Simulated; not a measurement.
**Structural relaxation of ThTi2O6 (C2/m) (108 atoms)**

How does ThTi2O6 (C2/m) (108 atoms) relax, and what do bonds, charges and levels look like afterwards?

Calculated with an electronic-structure code; Kohn-Sham DFT, PBE, norm-conserving pseudopotentials, plane waves.

### 1. The starting structure

The cell holds 108 atoms: 12 Th, 24 Ti and 72 O. Its edges and angles: a = 9.822 Å, b = 11.472 Å, c = 14.072 Å, α = 90.0°, β = 118.8°, γ = 90.0°. It derives from ThTi2O6 (C2/m), repeated 1×3×2. ThTi2O6, space group C2/m, structure from the Crystallography Open Database, 1 x 3 x 2 conventional cells; every coordinate displaced by a Gaussian of 0.01 Å.

Before any run, some limits are plain. The Brillouin zone is sampled at Γ only, in a cell whose shortest periodic width is 9 Å. Spin–orbit coupling is left out, which matters for the levels of the heavy elements.

### 2. Single point at the start

The forces at the start show how far the geometry lies from a minimum of this functional.

The input, input.yaml:

```yaml
crystal:
  lattice:
    - [9.822, 0.0, 0.0]
    - [0.0, 11.472, 0.0]
    - [-6.78784, 0.0, 12.32665]
  atoms:
    - { symbol: Th, position: [0.00075, 0.0016, 0.00114] }
    - { symbol: Th, position: [0.5009, 0.16598, 0.00014] }
    - { symbol: Ti, position: [0.82186, 0.00015, 0.19713] }
    - { symbol: Ti, position: [0.17916, 0.0006, 0.30269] }
    [... 98 atom lines left out ...]
    - { symbol: O, position: [0.47256, 0.83337, 0.6558] }
    - { symbol: O, position: [0.52556, 0.83186, 0.84267] }
    - { symbol: O, position: [0.65933, 0.66695, 0.55722] }
    - { symbol: O, position: [0.34332, 0.66507, 0.94291] }
    - { symbol: O, position: [0.15941, 0.83393, 0.55795] }
    - { symbol: O, position: [0.84003, 0.83258, 0.94216] }
kpoints:
  mp_grid: { grid: [1, 1, 1] }
hamiltonian:
  xc: pbe
  pseudopotentials: { kind: nc, accuracy: standard }
scf:
  occupations: { method: fixed }
output:
  forces: true
```

Started as:

```sh
dft run input.yaml --threads 4 --pin off --max-ram 15872MiB --backend cpu --events-out ev --progress --plain --runs-dir out
```

Elapsed: 2 min, on 4 threads of Arm Neoverse V2, shared host; peak memory 7.5 GiB; 7.8 min of CPU time.

The run gave:

| Item | Value |
| --- | --- |
| free energy | -128008.0854 eV |
| free energy per atom | -1185.2601 eV/atom |
| SCF cycles | 13 |
| r.m.s. force component | 0.7668 eV/Å |
| longest force | 2.037 eV/Å |
| Fermi energy | 9.38 eV |

The r.m.s. force component of 0.77 eV/Å sets the starting point.

Neighbours are counted within 2.64 Å (O-Ti), 3.18 Å (O-Th).

Length of the force by element and coordination:

```tsv
element	coordination	atoms	mean length of the force (eV/Å)	spread	least	most
O	all	72	1.44	0.212	0.902	2.04
O	3	48	1.50	0.237	0.902	2.04
O	4	24	1.34	0.0793	1.21	1.51
Th	all	12	0.363	0.179	0.136	0.721
Ti	all	24	1.19	0.259	0.718	1.53
```

### 3. Relaxation

The atoms are relaxed in the fixed cell, aiming at the force tolerance of the input.

Changes to input.yaml since step 2:

```diff
@@ -16 +16,4 @@
   forces: true
+relax:
+  f_tol: 0.03
+  max_steps: 60
```

Wall time 6.9 min (4 threads); peak memory 7.5 GiB; 27 min of CPU time.

Step by step:

```tsv
step	energy less that of the first step (eV)	largest force component (eV/Å)
1	0.0000	1.6922
2	-3.4048	1.0737
3	-4.2249	0.1356
4	-4.2863	0.0235
5	-4.2863	0.0235
```

The atoms that moved most (Å):

```tsv
atom	dx	dy	dz	length
O64	0.177	0.003	0.063	0.188
O80	0.178	-0.003	0.039	0.182
O79	-0.177	0.004	-0.043	0.182
O82	0.173	-0.004	0.043	0.178
O28	0.168	0.007	0.052	0.176
O98	0.165	0.004	0.060	0.175
O62	0.166	0.013	0.051	0.174
O8	0.167	0.000	0.047	0.173
```

The relaxation changed the energy by -39.7 meV/atom, and atoms moved by 0.088 Å r.m.s., 0.19 Å at most.

### 4. Structure statistics after relaxation

Bonds before and after, by the cutoffs listed below:

```tsv
pair	bonds before	bonds after	mean before (Å)	mean after (Å)	spread before (Å)	spread after (Å)
O-Ti	144	144	1.965	1.974	0.127	0.091
O-Th	96	96	2.506	2.455	0.264	0.223
```

Density 6.08 g/cm³, 12.86 Å³ an atom.

Pair distribution functions g(r), in bins of 0.2 Å:

```tsv
r (Å)	total	O-O	O-Ti	O-Th	Ti-Ti	Ti-Th	Th-Th
1.80	1.29	0.00	4.37	0.00	0.00	0.00	0.00
2.00	1.70	0.00	5.72	0.00	0.00	0.00	0.00
2.20	0.51	0.00	1.70	0.00	0.00	0.00	0.00
2.40	1.45	0.42	0.00	8.50	0.00	0.00	0.00
2.60	1.16	2.61	0.00	0.00	0.00	0.00	0.00
2.80	0.89	1.35	0.00	1.93	0.00	0.00	0.00
3.00	1.13	2.28	0.00	0.00	2.44	0.00	0.00
3.20	0.89	1.50	0.00	0.00	4.57	0.00	0.00
3.40	0.60	1.34	0.00	0.00	0.00	0.00	0.00
3.60	0.69	0.00	1.11	0.00	0.00	7.20	0.00
3.80	1.11	1.25	0.02	1.05	3.15	3.23	6.30
4.00	1.29	0.97	2.39	0.00	0.00	2.99	0.00
4.20	0.92	0.00	2.19	1.80	0.00	0.00	0.00
4.40	1.29	0.77	2.43	1.53	0.00	0.00	0.00
4.60	0.92	1.32	0.36	1.50	0.00	0.00	0.00
4.80	1.49	0.67	1.99	3.41	1.94	0.00	0.00
5.00	0.55	0.81	0.62	0.00	0.00	0.00	0.00
5.20	1.23	2.03	0.29	0.00	3.31	0.00	6.60
5.40	1.62	1.89	0.27	2.10	1.62	6.27	0.00
5.60	0.19	0.25	0.00	0.51	0.00	0.00	0.00
5.80	0.81	0.46	1.58	0.89	0.00	0.00	0.00
6.00	1.05	1.43	0.64	1.30	0.62	0.00	0.00
6.20	0.97	0.86	1.01	0.75	1.17	2.38	0.00
6.40	0.86	0.95	1.12	0.00	0.00	2.19	0.00
6.60	1.14	1.28	1.40	0.00	2.10	0.00	4.20
6.80	0.94	0.77	0.67	2.01	0.00	2.04	0.00
7.00	1.21	0.95	1.83	1.24	0.94	0.00	1.86
7.20	0.96	0.20	1.69	1.79	1.34	0.90	0.00
```

Bonds by pair of elements; cutoffs follow the first minimum of g(r), held within bounds set by covalent radii, and pairs that aren't listed don't count as bonded:

```tsv
pair A-B	cutoff (Å)	bonds	mean length (Å)	spread (Å)	shortest (Å)	B about A	A about B
O-Ti	2.64	144	1.97	0.091	1.85	2	6
O-Th	3.18	96	2.46	0.223	2.31	1.33	8
```

How many atoms have how many bonded neighbours:

```tsv
element	mean	3	4	6	8
O	3.33	48	24	0	0
Th	8	0	0	0	12
Ti	6	0	0	24	0
```

Bond angles (no mean is given where the spread exceeds 20°):

```tsv
angle	count	mean (°)	spread (°)
O-Ti-O	360	-	-
O-Th-O	336	-	-
Th-O-Ti	168	111	15.2
Ti-O-Ti	96	-	-
Th-O-Th	24	110	0
```

Bond length by coordination (bonds to H left out):

```tsv
element	coordination	atoms	mean bond length (Å)
O	3	48	2.13
O	4	24	2.22
```

First main peaks of g(r), for some of the pairs, lie near 1.97 Å (O-Ti), 2.33 Å (O-Th), 3.14 Å (Ti-Ti), 3.58 Å (Ti-Th) and 3.82 Å (Th-Th). By these cutoffs 67 % of O atoms have 3, all Th atoms have 8 and all Ti atoms have 6 bonded neighbours.

### 5. Single point at the relaxed geometry

The electronic structure is read at the final geometry, in a run of its own.

The input, input.yaml:

```yaml
crystal:
  lattice:
    - [9.822, 0.0, 0.0]
    - [0.0, 11.472, 0.0]
    - [-6.78784, 0.0, 12.32665]
  atoms:
    - { symbol: Th, position: [0.99989, 0.00012, 8.0e-05] }
    - { symbol: Th, position: [0.50009, 0.16631, 0.9999] }
    - { symbol: Ti, position: [0.82306, 0.99968, 0.19633] }
    - { symbol: Ti, position: [0.17719, 2.0e-05, 0.30391] }
    [... 98 atom lines left out ...]
    - { symbol: O, position: [0.47666, 0.83322, 0.65563] }
    - { symbol: O, position: [0.52267, 0.83312, 0.84392] }
    - { symbol: O, position: [0.6558, 0.66672, 0.55409] }
    - { symbol: O, position: [0.34473, 0.6663, 0.94595] }
    - { symbol: O, position: [0.15509, 0.8333, 0.55386] }
    - { symbol: O, position: [0.8439, 0.83358, 0.94587] }
kpoints:
  mp_grid: { grid: [1, 1, 1] }
hamiltonian:
  xc: pbe
  pseudopotentials: { kind: nc, accuracy: standard }
scf:
  occupations: { method: fixed }
output:
  forces: true
  stress: true
  populations: intrinsic
  dos:
    method: { smearing: { sigma: 0.08 } }
    de: 0.1
    projected: { site_lists: { O: [O], Th: [Th], Ti: [Ti] } }
  eigenvalues: true
  write_density: true
  write_potential: true
  volumetric_format: npy
```

It took 4.2 min on 4 threads; peak memory 7.8 GiB; 16 min of CPU time.

Numbers from this run:

```yaml
free_energy: -128012.3718 eV
free_energy_per_atom: -1185.2997 eV/atom
scf_cycles: 14
pressure: 2.8 GPa
r_m_s_force_component: 0.00891 eV/Å
longest_force: 0.02772 eV/Å
fermi_energy: 9.295 eV
spacing_of_highest_filled_and_lowest_empty_level: 3.108 eV
```

Intrinsic-atomic-orbital charges by element and coordination:

```tsv
element	coordination	atoms	mean charge (e)	spread	least	most
O	all	72	-0.647	0.0656	-0.733	-0.573
O	3	48	-0.604	0.0305	-0.635	-0.573
O	4	24	-0.733	1.0e-4	-0.733	-0.733
Th	all	12	1.15	1.0e-4	1.15	1.15
Ti	all	24	1.37	1.0e-4	1.36	1.37
```

Density of states as counts of states in windows of 1 eV (from the Fermi level), total and the larger projections:

```tsv
from (eV)	to (eV)	total	O p	Ti d
-10	-5	0.0	0.0	0.0
-5	-4	19.9	14.2	3.8
-4	-3	105.0	74.7	18.8
-3	-2	88.5	66.1	12.6
-2	-1	103.3	85.4	8.4
-1	0	111.8	99.6	3.9
0	1	3.5	3.1	0.0
1	3	0.0	0.0	0.0
3	4	73.4	7.3	61.6
4	5	70.6	11.8	53.0
```

The curve was stored every 0.100 eV, coarse against its broadening of 0.08 eV, so these counts are rough.

With fixed occupations the program's Fermi level is the highest filled level; weight inside the gap is the broadening of levels at its edges.

Between -26 and -10 eV lie 216 more states.

The stored curve holds about 648 of the 984 electrons; the rest, give or take the few that broadening carries across the Fermi level, lie in deeper levels below its range.

The levels nearest the highest filled one (over half full), pooled over k-points and spins:

```tsv
level less the highest filled one (eV)	occupation
-0.132	2
-0.132	2
-0.0903	2
-0.0616	2
-0.0611	2
0	2
3.11	0
3.19	0
3.31	0
3.35	0
3.41	0
3.44	0
```

Mean intrinsic-atomic-orbital charges: O -0.65, Th +1.15, Ti +1.37 e. The largest share in the top eV of filled states is O p (90 % of the projected weight), and in the lowest eV of empty states Ti d (83 % of the projected weight).

### 6. What came out

```
energy change in the relaxation                  : -39.69 meV/atom
r.m.s. displacement                              : 0.088 Å
largest displacement                             : 0.188 Å
free energy per atom                             : -1185.2997 eV/atom
density                                          : 6.08 g/cm³
pressure                                         : 2.8 GPa
r.m.s. force component                           : 0.00891 eV/Å
gap (highest filled to lowest empty level) : 3.108 eV
wall time of the 3 DFT runs                      : 13 min
```

In words: Relaxation lowers the energy by 39.7 meV/atom and moves atoms by 0.088 Å r.m.s.; the r.m.s. force component goes from 0.77 to 0.0089 eV/Å. By the final cutoffs no bond was broken or made. First to last step the energy falls by 4.286 eV; the largest move, 0.19 Å, is that of O64. The O-Th bonds change most in mean length: from 2.506 Å (spread 0.264) to 2.455 Å (spread 0.223). With the cutoffs above, 67 % of O atoms have 3, all Th atoms have 8 and all Ti atoms have 6 bonded neighbours. The highest filled and lowest empty levels differ by 3.11 eV at Γ alone; the mesh holds the band edges only if they fold onto it, so the gap at this level can be narrower or closed.

Caveats: The pressure of 2.8 GPa shows the cell to be compressed for this functional.

[Logs are printed without paths, hosts, clocks, repeated set-up lines and the standing remarks that a program may print on its own settings, such as how far it seeks lower states.]

[Hosts, paths, dates, database ids (printed as entryN), source tags and the programs' standing remarks are cut or masked in the printed files.]
